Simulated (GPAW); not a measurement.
Consider La2BiO2 (I4/mmm).

```
Bi La O
1.0
    -2.03704    2.03704    7.10341
     2.03704   -2.03704    7.10341
     2.03704    2.03704   -7.10341
Bi La O
1 2 2
Cartesian
  0.0000 0.0000 0.0000
  0.0000 0.0000 4.7639
  0.0000 0.0000 9.4429
  2.0370 0.0000 3.5517
  0.0000 2.0370 3.5517
```

Absorber: atom 2, with 4 O at 2.37 Å (4-fold, site symmetry 4mm). Method: GPAW, LDA, excited-electron core hole (neutral cell), 20-atom cell with 7.7 Å between holes, 3×2×2 k points, dipole transitions, Gaussian full width 3.41 eV up to 4 eV, rising linearly to 3.5 eV at 25 eV, without spin-orbit coupling.

Question: Predict the near-edge structure at the La L₃ edge.

Main maxima up to 29 eV above the zero (height): 1.8 eV (2.71), 10.6 eV (0.71) and 17.2 eV (0.64). At an L edge the dipole rule selects empty d (and weakly s) states on the absorber, and the strong line at the onset measures the empty part of its d band. 

The La L₃ spectrum (energy from the lowest empty level; intensity scaled to a mean of 1 over the first 20 eV; polarised curves are means over the symmetry-equivalent atoms):

```
E (eV)  isotropic  ε ⊥ c  ε ∥ c
 -2.00       0.36   0.33   0.41
 -1.25       0.80   0.76   0.88
 -0.50       1.43   1.38   1.52
  0.25       2.09   2.07   2.14
  1.00       2.56   2.58   2.53
  1.75       2.71   2.77   2.60
  2.50       2.55   2.62   2.41
  3.25       2.18   2.23   2.08
  4.00       1.72   1.75   1.67
  4.75       1.27   1.29   1.25
  5.50       0.90   0.91   0.88
  6.25       0.63   0.64   0.62
  7.00       0.48   0.48   0.48
  7.75       0.44   0.42   0.46
  8.50       0.49   0.46   0.53
  9.25       0.59   0.56   0.64
 10.00       0.68   0.66   0.73
 10.75       0.71   0.70   0.74
 11.50       0.67   0.67   0.67
 12.25       0.60   0.60   0.59
 13.00       0.54   0.54   0.54
 13.75       0.52   0.51   0.52
 14.50       0.53   0.53   0.54
 15.25       0.58   0.58   0.57
 16.00       0.62   0.62   0.60
 16.75       0.64   0.65   0.63
 17.50       0.64   0.64   0.64
 18.25       0.63   0.62   0.64
 19.00       0.60   0.60   0.61
 19.75       0.57   0.56   0.58
 20.50       0.53   0.53   0.55
 21.25       0.49   0.48   0.52
 22.00       0.46   0.45   0.50
 22.75       0.44   0.43   0.48
 23.50       0.44   0.43   0.47
 24.25       0.45   0.44   0.47
 25.00       0.47   0.46   0.47
 25.75       0.48   0.49   0.47
 26.50       0.51   0.51   0.49
 27.25       0.54   0.55   0.52
 28.00       0.59   0.61   0.57
 28.75       0.65   0.67   0.61
 29.50       0.70   0.73   0.65
 30.25       0.74   0.77   0.68
```

Only the L₃ part is meant: spin–orbit coupling of the core level isn't computed and the L₂ copy isn't added. The script folds with a Gaussian, whereas the core hole's own line is a Lorentzian, so the onset is too steep and the first peak too high. The primitive cell holds an odd number of electrons, so a spin-paired run has to come out metallic; that is right for a metal, but some such compounds are magnetic or distorted insulators. The structure is a computed Materials Project entry and may be a hypothetical form.

Run times and hardware (GPAW, LDA, La2BiO2, cutoff 500 eV), all on 4 MPI ranks of Arm Neoverse V2, shared host:

| run | atoms | k-mesh | spectrum's k-mesh | empty bands | core hole | wall time |
| --- | --- | --- | --- | --- | --- | --- |
| SCF | 5 | 7×7×7 | – | – | – | 69 s |
| core-level spectrum | 20 | 3×2×2 | 3×2×2 | 322 | XCH | 9.8 min |

[Banner, clock and machine lines of the logs are left out without a mark of their own.]

[Logs are printed without paths, hosts, clocks, repeated set-up lines and the standing remarks that a program may print on its own settings, such as how far it seeks lower states.]

[Hosts, paths, dates, database ids (printed as entryN), source tags and the programs' standing remarks are cut or masked in the printed files.]

[Lists of maxima count a maximum above −3 eV only where it reaches 4 % of the highest in the window and stands out from its surroundings by 2 % of it (1.5 % where it reaches 55 %); shoulders and weaker maxima are passed over, and of the rest the first, up to two pre-edge ones and the few strongest are named.]
